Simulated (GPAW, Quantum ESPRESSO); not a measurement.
# Ni3Sn (Fm-3m): the Ni K absorption edge, part 2 of 4

Do two independent programs agree on the Ni K edge of Ni3Sn (Fm-3m)? The same cell and functional are run with XSpectra and with GPAW.

Quantum ESPRESSO 7.5 and GPAW 26.7.0; core-hole supercells, plane-wave PAW LDA.

So far. Step 2 (Ground state of the crystal (Quantum ESPRESSO)): The mesh shows no gap, so the system is treated as a metal and the core electron is put at the Fermi level (neutral cell). Step 3 (Spectrum without a core hole, Ni atom 2 (Quantum …): Main maxima below 30 eV (height): 8.0 eV (1.03), 10.9 eV (1.20), 14.5 eV (1.83), 16.7 eV (1.73), 20.7 eV (1.13), 23.4 eV (1.33) and 26.5 eV (1.20). A K edge sees empty p states, which here mix into the lowest empty bands, so that weight starts at the zero.

### Step 6. Supercell with XCH, Ni atom 2 (Quantum ESPRESSO)

Level of this step: plane-wave PAW DFT, LDA, scalar-relativistic, self-consistent field (Quantum ESPRESSO).

The holes are 6.0 Å apart. The excited electron is kept in the cell, where it fills the lowest empty states and screens the hole.

File scf.in:

```
&control
   calculation='scf', prefix='x', pseudo_dir='../pp', outdir='tmp', tprnfor=.true.
/
&system
   ibrav=0, nat=16, ntyp=3, nbnd=122
   ecutwfc=47, ecutrho=280
   occupations='smearing', smearing='mv', degauss=0.015
   nspin=2
   starting_magnetization(2)=0.20
   starting_magnetization(3)=0.20
/
&electrons
   conv_thr=1.6e-07, electron_maxstep=120
   mixing_beta=0.3, mixing_mode='local-TF'
/
ATOMIC_SPECIES
Sn 1.0 Sn.lda-dn-kjpaw.UPF
Ni0 1.0 Ni.lda-n-kjpaw-1sch.UPF
Ni 1.0 Ni.lda-n-kjpaw.UPF
CELL_PARAMETERS angstrom
  0.00000000 -5.98000000 0.00000000
  -5.98000000 0.00000000 0.00000000
  0.00000000 0.00000000 -5.98000000
ATOMIC_POSITIONS crystal
Sn   0.00000000 0.00000000 0.00000000
Sn   0.50000000 0.00000000 0.50000000
Sn   0.00000000 0.50000000 0.50000000
Sn   0.50000000 0.50000000 0.00000000
Ni0  0.25000000 0.25000000 0.25000000
Ni   0.75000000 0.25000000 0.75000000
Ni   0.25000000 0.75000000 0.75000000
Ni   0.75000000 0.75000000 0.25000000
Ni   0.75000000 0.75000000 0.75000000
Ni   0.25000000 0.75000000 0.25000000
Ni   0.75000000 0.25000000 0.25000000
Ni   0.25000000 0.25000000 0.75000000
Ni   0.50000000 0.50000000 0.50000000
Ni   0.00000000 0.50000000 0.00000000
Ni   0.50000000 0.00000000 0.00000000
Ni   0.00000000 0.00000000 0.50000000
K_POINTS automatic
4 4 4 0 0 0
```

Launch:

```console
OMP_NUM_THREADS=1 mpirun --oversubscribe --bind-to none -np 4 pw.x -nk 4 -in scf.in > scf.out
```

What it wrote:

```text
     [... banner and references ...]
[banner, memory and clock lines left out]
using ibrav=0 with symmetry is DISCOURAGED, use correct ibrav instead

     G-vector sticks info

     bravais-lattice index     =            0
     lattice parameter (alat)  =      11.3006  a.u.
     unit-cell volume          =    1443.1124 (a.u.)^3
     number of atoms/cell      =           16
     number of atomic types    =            3
     number of electrons       =       177.00
     number of Kohn-Sham states=          122
     kinetic-energy cutoff     =      47.0000  Ry
     charge density cutoff     =     280.0000  Ry
     scf convergence threshold =      1.6E-07
     mixing beta               =       0.3000
     number of iterations used =            8  local-TF  mixing
     Exchange-correlation= SLA  PZ   NOGX NOGC
                           (   1   1   0   0   0   0   0)

     celldm(1)=  11.300562  celldm(2)=   0.000000  celldm(3)=   0.000000
     celldm(4)=   0.000000  celldm(5)=   0.000000  celldm(6)=   0.000000

     crystal axes: (cart. coord. in units of alat)
               a(1) = (   0.000000  -1.000000   0.000000 )
               a(2) = (  -1.000000   0.000000   0.000000 )
               a(3) = (   0.000000   0.000000  -1.000000 )

     reciprocal axes: (cart. coord. in units 2 pi/alat)
               b(1) = ( -0.000000 -1.000000 -0.000000 )
               b(2) = ( -1.000000 -0.000000 -0.000000 )
               b(3) = ( -0.000000 -0.000000 -1.000000 )

     PseudoPot. #1 for Sn:     Pseudo is Projector augmented-wave + core cor, Zval = 14.0

[...]
------ SPIN UP ------------

          k =-0.0000-0.0000-0.0000 (  7881 PWs)   bands (ev):

    -7.4818  -7.4608  -7.4608  -7.4568  -7.4568  -7.4568  -7.4322  -7.4322
    -7.4322  -7.4224  -7.4224  -7.4224  -7.3999  -7.3999  -7.3999  -7.3899
    -7.3899  -7.3734  -7.3734  -7.3734   2.6421   5.5077   5.5077   5.5077
[...]
18.7560  18.7560  19.9284  20.4322  20.4322  20.4322  24.9600  24.9600
    24.9600  25.0999  25.0999  25.0999  25.3901  25.3903  25.8832  25.8832
    25.8833  26.0940

     [... bands of 19 further k-points ...]

     the Fermi energy is    13.7763 ev

!    total energy              =   -3900.48947998 Ry
     total all-electron energy =    -85203.636026 Ry
     estimated scf accuracy    <       0.00000009 Ry
     smearing contrib. (-TS)   =       0.00359160 Ry
     internal energy E=F+TS    =   -3900.49307157 Ry

     The total energy is F=E-TS. E is the sum of the following terms:
     one-electron contribution =    -282.88149248 Ry
     hartree contribution      =     380.07826071 Ry
     xc contribution           =    -685.72374593 Ry
     ewald contribution        =   -1276.30019238 Ry
     one-center paw contrib.   =   -2035.66590149 Ry

     total magnetization       =     0.00 Bohr mag/cell
     absolute magnetization    =     0.00 Bohr mag/cell

     convergence has been achieved in  15 iterations

     Forces acting on atoms (cartesian axes, Ry/au):

     atom    1 type  1   force =     0.00848136    0.00848136    0.00848136
     atom    2 type  1   force =     0.00848136   -0.00848136   -0.00848136
     atom    3 type  1   force =    -0.00848136    0.00848136   -0.00848136
[...]
atom   15 type  3   force =    -0.00018199    0.00018199   -0.00018199
     atom   16 type  3   force =    -0.00018199   -0.00018199    0.00018199

     Total force =     0.029387     Total SCF correction =     0.000361

     XML data file, charge density, pseudopotentials, collected wavefunctions
```

It took 3.2 min on 4 MPI ranks of Arm Neoverse V2, shared host; peak memory 0.37 GiB; 13 min of CPU time.

Energy with the hole: -1159254.525 eV, cores included.

### Step 7. Spectrum with XCH, Ni atom 2 (Quantum ESPRESSO)

The Lanczos recursion gives the spectrum without computing empty bands; each polarisation needs a run of its own on the full k mesh. xe0 is set between filled and empty states, and states below it are cut, here at the Fermi level, which holds the excited electron. The file of filecore holds the core orbital, taken from the hole-free data set.

File xspectra.in:

```
&input_xspectra
   calculation='xanes_dipole', edge='K'
   prefix='x', outdir='tmp', xiabs=2, xe0=13.7763
   xonly_plot=.false., x_save_file='xanes.sav'
   xniter=3000, xcheck_conv=20, xerror=0.005
   xcoordcrys=.false., xepsilon(1)=1, xepsilon(2)=0, xepsilon(3)=0
/
&plot
   xnepoint=230, xemin=-10, xemax=45, terminator=.true., cut_occ_states=.true.
   xgamma=0.72
/
&pseudos
   filecore='../Ni.wfc'
/
&cut_occ
   cut_desmooth=0.1, cut_stepl=0.05, cut_stepu=0.05, cut_ierror=1e-5
/
4 4 4 0 0 0
```

Launch:

```console
OMP_NUM_THREADS=1 mpirun --oversubscribe --bind-to none -np 4 xspectra.x -nk 4 -in xspectra.in > xspectra.out
```

What it wrote:

```text
     [... banner and references ...]
Reading input_file

     calculation: xanes_dipole

     xepsilon  [cartesian coordinates]:   1.000000   0.000000   0.000000

     xonly_plot: FALSE
        => complete calculation: Lanczos + spectrum plot

     filecore (core-wavefunction file): ../Ni.wfc

     main plot parameters:
        cut_occ_states: TRUE
        gamma_mode:  constant
        -> using xgamma [eV]:  0.72
        xemin [eV]: -10.00
        xemax [eV]:  45.00
        xnepoint:  230
        xe0 [eV]:  13.776300 (energy zero read in input file)

     WARNING: variable ef_r is obsolete

                      Reading SCF save directory: x.save

     tmp/x.save/

     Exchange-correlation= PZ
                           (   1   1   0   0   0   0   0)

     G-vector sticks info

                           Getting the Fermi energy

     From SCF save directory (spin polarized work):
        ehomo [eV]:   14.0973 (highest occupied level:max of up and down)
        elumo [eV]:   14.2567 (lowest occupied level:min of up and down)
        ef    [eV]:   14.0973

     -> ef (in eV) will be written in x_save_file

                           Energy zero of the spectrum

     -> ef will NOT be used as energy zero of the spectrum
       (because xe0 read in input file)

     G-vector sticks info

     bravais-lattice index     =            0
     lattice parameter (alat)  =      11.3006  a.u.
     unit-cell volume          =    1443.1124 (a.u.)^3
     number of atoms/cell      =           16
     number of atomic types    =            3
     number of electrons       =       177.00
     number of Kohn-Sham states=          122
     kinetic-energy cutoff     =      47.0000  Ry
     charge density cutoff     =     280.0000  Ry
     Exchange-correlation= PZ
                           (   1   1   0   0   0   0   0)

     celldm(1)=  11.300562  celldm(2)=   0.000000  celldm(3)=   0.000000
     celldm(4)=   0.000000  celldm(5)=   0.000000  celldm(6)=   0.000000

     crystal axes: (cart. coord. in units of alat)
               a(1) = (   0.000000  -1.000000   0.000000 )
               a(2) = (  -1.000000   0.000000   0.000000 )
               a(3) = (   0.000000   0.000000  -1.000000 )

     reciprocal axes: (cart. coord. in units 2 pi/alat)
               b(1) = ( -0.000000 -1.000000 -0.000000 )
               b(2) = ( -1.000000 -0.000000 -0.000000 )
               b(3) = ( -0.000000 -0.000000 -1.000000 )

     PseudoPot. #1 for Sn:     Pseudo is Projector augmented-wave + core cor, Zval = 14.0

     PseudoPot. #2 for Ni:     Pseudo is Projector augmented-wave + core cor, Zval = 11.0

     PseudoPot. #3 for Ni:     Pseudo is Projector augmented-wave + core cor, Zval = 10.0

     atomic species   valence    mass     pseudopotential
     Sn               14.00     1.00000     Sn( 1.00)
     Ni0              11.00     1.00000     Ni( 1.00)
     Ni               10.00     1.00000     Ni( 1.00)

     Starting magnetic structure
     atomic species   magnetization
     Sn              0.000
     Ni0             0.200
     Ni              0.200

     24 Sym. Ops. (no inversion) found

   Cartesian axes

     site n.     atom                  positions (alat units)
         1        Sn     tau(   1) = (   0.0000000   0.0000000   0.0000000  )
         2        Sn     tau(   2) = (   0.0000000  -0.5000000  -0.5000000  )
         3        Sn     tau(   3) = (  -0.5000000   0.0000000  -0.5000000  )
         4        Sn     tau(   4) = (  -0.5000000  -0.5000000   0.0000000  )
         5        Ni0    tau(   5) = (  -0.2500000  -0.2500000  -0.2500000  )
         6        Ni     tau(   6) = (  -0.2500000  -0.7500000  -0.7500000  )
         7        Ni     tau(   7) = (  -0.7500000  -0.2500000  -0.7500000  )
         8        Ni     tau(   8) = (  -0.7500000  -0.7500000  -0.2500000  )
         9        Ni     tau(   9) = (  -0.7500000  -0.7500000  -0.7500000  )
        10        Ni     tau(  10) = (  -0.7500000  -0.2500000  -0.2500000  )
[...]
k(    4) = (  -0.0000000  -0.0000000  -0.7500000), wk =   0.0156250
        k(    5) = (  -0.2500000  -0.0000000  -0.0000000), wk =   0.0156250
[...]
k(   62) = (  -0.7500000  -0.7500000  -0.2500000), wk =   0.0156250
        k(   63) = (  -0.7500000  -0.7500000  -0.5000000), wk =   0.0156250
        k(   64) = (  -0.7500000  -0.7500000  -0.7500000), wk =   0.0156250

     Dense  grid:   114089 G-vectors     FFT dimensions: (  64,  64,  64)

     Smooth grid:    62741 G-vectors     FFT dimensions: (  50,  50,  50)

     The potential is recalculated from file :
     tmp/x.save/charge-density

     Starting wfcs are  144 atomic wfcs
     Checking if some PAW data can be deallocated...

               Reading core wavefunction file for the absorbing atom

     ../Ni.wfc successfully read

                              Attributing the PAW radii
                     for the absorbing atom [units: Bohr radius]

        PAW proj 1: r_paw(l= 0)= 3.30  (1.5*r_cut)
        PAW proj 2: r_paw(l= 0)= 3.30  (1.5*r_cut)
        PAW proj 3: r_paw(l= 1)= 3.30  (1.5*r_cut)
        PAW proj 4: r_paw(l= 1)= 3.30  (1.5*r_cut)
        PAW proj 5: r_paw(l= 2)= 2.70  (1.5*r_cut)
        PAW proj 6: r_paw(l= 2)= 2.70  (1.5*r_cut)

        NB: The calculation will not necessary use all these r_paw values.
            - For a edge in the electric-dipole approximation,
              only the r_paw(l=1) values are used.
            - For a K edge in the electric-quadrupole approximation,
              only the r_paw(l=2) values are used.

            - For a L2 or L3 edge in the electric-quadrupole approximation,

              all projectors (s, p and d) are used.

                          Starting XANES calculation
                     in the electric dipole approximation

     Method of calculation based on the Lanczos recursion algorithm
        - STEP 1: Construction of a kpoint-dependent Lanczos basis,
          in which the Hamiltonian is tridiagonal (each 'iter'
          corresponds to the calculation of one more Lanczos vector)
        - STEP 2: Calculation of the cross-section as a continued fraction
          averaged over the k-points.

     ... Begin STEP 1 ...

        Radial transition matrix element(s) used in the calculation of the
        initial vector of the Lanczos basis (|tilde{phi}_abs> normalized)
        | For PAW proj. (l=1) #1: radial matrix element =   0.003858601
        | For PAW proj. (l=1) #2: radial matrix element =   0.007737126

NB: the    32 k-point are not all listed below because npool=  4
        |-------------------------------------------------------------
        ! k-point #     1:  (-0.0000, -0.0000, -0.0000),  0.0156,   1
        |-------------------------------------------------------------
 okvan= T
        |   Norm of the initial Lanczos vector: 0.56334993E-02
        |   Estimated error at iter     20:   1.02621483
        |   Estimated error at iter     40:   0.48003362
        |   Estimated error at iter     60:   0.17282938
        |   Estimated error at iter     80:   0.21606523
        |   Estimated error at iter    100:   0.17858960
[...]
!   => CONVERGED at iter    220 with error=  0.00160204
        |-------------------------------------------------------------
        ! k-point #     2:  (-0.0000, -0.0000, -0.2500),  0.0156,   1
        |-------------------------------------------------------------
 okvan= T
        |   Norm of the initial Lanczos vector: 0.56334710E-02
[...]
!   => CONVERGED at iter    280 with error=  0.00130717
        |-------------------------------------------------------------
     [... 29 further k-points ...]
        ! k-point #    32:  (-0.7500, -0.2500, -0.7500),  0.0156,   1
        |-------------------------------------------------------------
 okvan= T
        |   Norm of the initial Lanczos vector: 0.56334607E-02
[...]
|   Estimated error at iter    260:   0.00964287
        |   Estimated error at iter    280:   0.01160747
        |   Estimated error at iter    300:   0.00687670
        !   => CONVERGED at iter    320 with error=  0.00428566

     Results of STEP 1 successfully written in x_save_file
     x_save_file name:
     ->  xanes.sav
     x_save_file version:  2

     ... End STEP 1 ...

     ... Begin STEP 2 ...

     The spectrum is calculated using the following parameters:
        xe0 [eV]:   13.7763
        the occupied states are elimintate from the spectrum
        xemin [eV]: -10.00
        xemax [eV]:  45.00
        xnepoint:  230
        constant broadening parameter [eV]:    0.720
        Core level energy [eV]:  -8333.
         (from electron binding energy of neutral atoms in X-ray data booklet)

     Cross-section successfully written in xanes.dat

     ... End STEP 2 ...

                                END JOB XSpectra
```

The job ended after 1.9 min (4 MPI ranks; peak memory 0.17 GiB; 7.7 min of CPU time).

The Ni K spectrum, Ni atom 2, excited-electron core hole (neutral cell) (energy from the energy zero of the input (xe0, at the border of filled and empty states); intensity scaled to a mean of 1 over the first 20 eV; the points at xe0, where the cut of filled states can leave a spike, are interpolated):

```csv
E (eV),intensity
-2.0,0.07
-1.5,0.08
-1.0,0.10
-0.5,0.15
0.0,0.22
0.5,0.28
1.0,0.32
1.5,0.35
2.0,0.36
2.5,0.37
3.0,0.44
3.5,0.52
4.0,0.60
4.5,0.67
5.0,0.76
5.5,0.81
6.0,0.82
6.5,0.86
7.0,0.97
7.5,0.96
8.0,0.91
8.5,0.99
9.0,1.12
9.5,1.14
10.0,1.05
10.5,0.98
11.0,1.09
11.5,1.27
12.0,1.34
12.5,1.37
13.0,1.36
13.5,1.41
14.0,1.59
14.5,1.85
15.0,1.94
15.5,1.76
16.0,1.50
16.5,1.32
17.0,1.24
17.5,1.18
18.0,1.08
18.5,0.97
19.0,0.95
19.5,0.97
20.0,0.98
20.5,0.99
21.0,1.01
21.5,1.02
22.0,1.01
22.5,1.05
23.0,1.18
23.5,1.33
24.0,1.44
24.5,1.37
25.0,1.20
25.5,1.10
26.0,1.07
26.5,1.03
27.0,1.03
27.5,1.04
28.0,1.08
28.5,1.24
29.0,1.43
29.5,1.52
30.0,1.52
30.5,1.55
31.0,1.70
31.5,1.77
32.0,1.69
```

Main maxima below 30 eV (height): 7.3 eV (0.99), 9.2 eV (1.15), 15.0 eV (1.95) and 24.1 eV (1.45). 

The total-energy difference is 8343.80 eV. One term is added: -28.76 eV, since the hole is spin-paired here and a spin-polarised one costs that much less in the free atom (computed apart). The photon energy is then 8315.04 eV. The tabulated edge of the element is 8333 eV. The functional leaves an error in such absolute values: in the free atom LDA prices this hole 17.6 eV below PBE (computed apart), and PBE is itself good to a few eV.

### Step 8. Quadrupole spectrum with XCH, Ni atom 2 (Quantum ESPRESSO)

Pre-edge features of transition metals can come from s→d transitions, which the dipole operator misses, so the quadrupole term is computed on the same field.

Changed against the first core-hole run: operator from dipole to quadrupole.

File xspectra.in:

```
&input_xspectra
   calculation='xanes_quadrupole', edge='K'
   prefix='x', outdir='tmp', xiabs=2, xe0=13.7763
   xonly_plot=.false., x_save_file='xanes.sav'
   xniter=3000, xcheck_conv=20, xerror=0.005
   xcoordcrys=.false., xepsilon(1)=1, xepsilon(2)=0, xepsilon(3)=0
   xkvec(1)=0, xkvec(2)=1, xkvec(3)=0
/
&plot
   xnepoint=126, xemin=-8, xemax=22, terminator=.true., cut_occ_states=.true.
   xgamma=0.72
/
&pseudos
   filecore='../Ni.wfc'
/
&cut_occ
   cut_desmooth=0.1, cut_stepl=0.05, cut_stepu=0.05, cut_ierror=1e-5
/
4 4 4 0 0 0
```

What it wrote:

```text
     [... banner and references ...]
Reading input_file

     calculation: xanes_qyadrupole

     xepsilon  [cartesian coordinates]:   1.000000   0.000000   0.000000

     xonly_plot: FALSE
        => complete calculation: Lanczos + spectrum plot

     filecore (core-wavefunction file): ../Ni.wfc

     main plot parameters:
        cut_occ_states: TRUE
        gamma_mode:  constant
        -> using xgamma [eV]:  0.72
        xemin [eV]:  -8.00
        xemax [eV]:  22.00
        xnepoint:  126
        xe0 [eV]:  13.776300 (energy zero read in input file)

[...]
Results of STEP 1 successfully written in x_save_file
     x_save_file name:
     ->  xanes.sav
     x_save_file version:  2

     ... End STEP 1 ...

     ... Begin STEP 2 ...

     The spectrum is calculated using the following parameters:
        xe0 [eV]:   13.7763
        the occupied states are elimintate from the spectrum
        xemin [eV]:  -8.00
        xemax [eV]:  22.00
        xnepoint:  126
        constant broadening parameter [eV]:    0.720
        Core level energy [eV]:  -8333.
         (from electron binding energy of neutral atoms in X-ray data booklet)

     Cross-section successfully written in xanes.dat

     ... End STEP 2 ...

                                END JOB XSpectra
```

Run time: 2.5 min. Hardware: 4 MPI ranks; peak memory 0.17 GiB; 10 min of CPU time.

Dipole and quadrupole parts on one scale (eps x, k y):

```csv
E (eV),dipole,quadrupole × 20
-3.0,0.05,0.00
-2.0,0.07,0.01
-1.0,0.10,0.01
0.0,0.22,0.04
1.0,0.32,0.06
2.0,0.36,0.06
3.0,0.44,0.07
4.0,0.60,0.06
5.0,0.76,0.06
6.0,0.82,0.06
7.0,0.97,0.05
8.0,0.91,0.05
9.0,1.12,0.05
10.0,1.05,0.04
11.0,1.09,0.03
12.0,1.34,0.03
13.0,1.36,0.02
14.0,1.59,0.02
15.0,1.94,0.02
16.0,1.50,0.02
17.0,1.24,0.02
18.0,1.08,0.02
19.0,0.95,0.02
20.0,0.98,0.03
21.0,1.01,0.03
22.0,1.01,0.03
```

(Continued in part 3 of 4.)

[Banner, clock and machine lines of the logs are left out without a mark of their own.]

[Logs are printed without paths, hosts, clocks, repeated set-up lines and the standing remarks that a program may print on its own settings, such as how far it seeks lower states.]

[Hosts, paths, dates, database ids (printed as entryN), source tags and the programs' standing remarks are cut or masked in the printed files.]

[Lists of maxima count a maximum above −3 eV only where it reaches 4 % of the highest in the window and stands out from its surroundings by 2 % of it (1.5 % where it reaches 55 %); shoulders and weaker maxima are passed over, and of the rest the first, up to two pre-edge ones and the few strongest are named.]
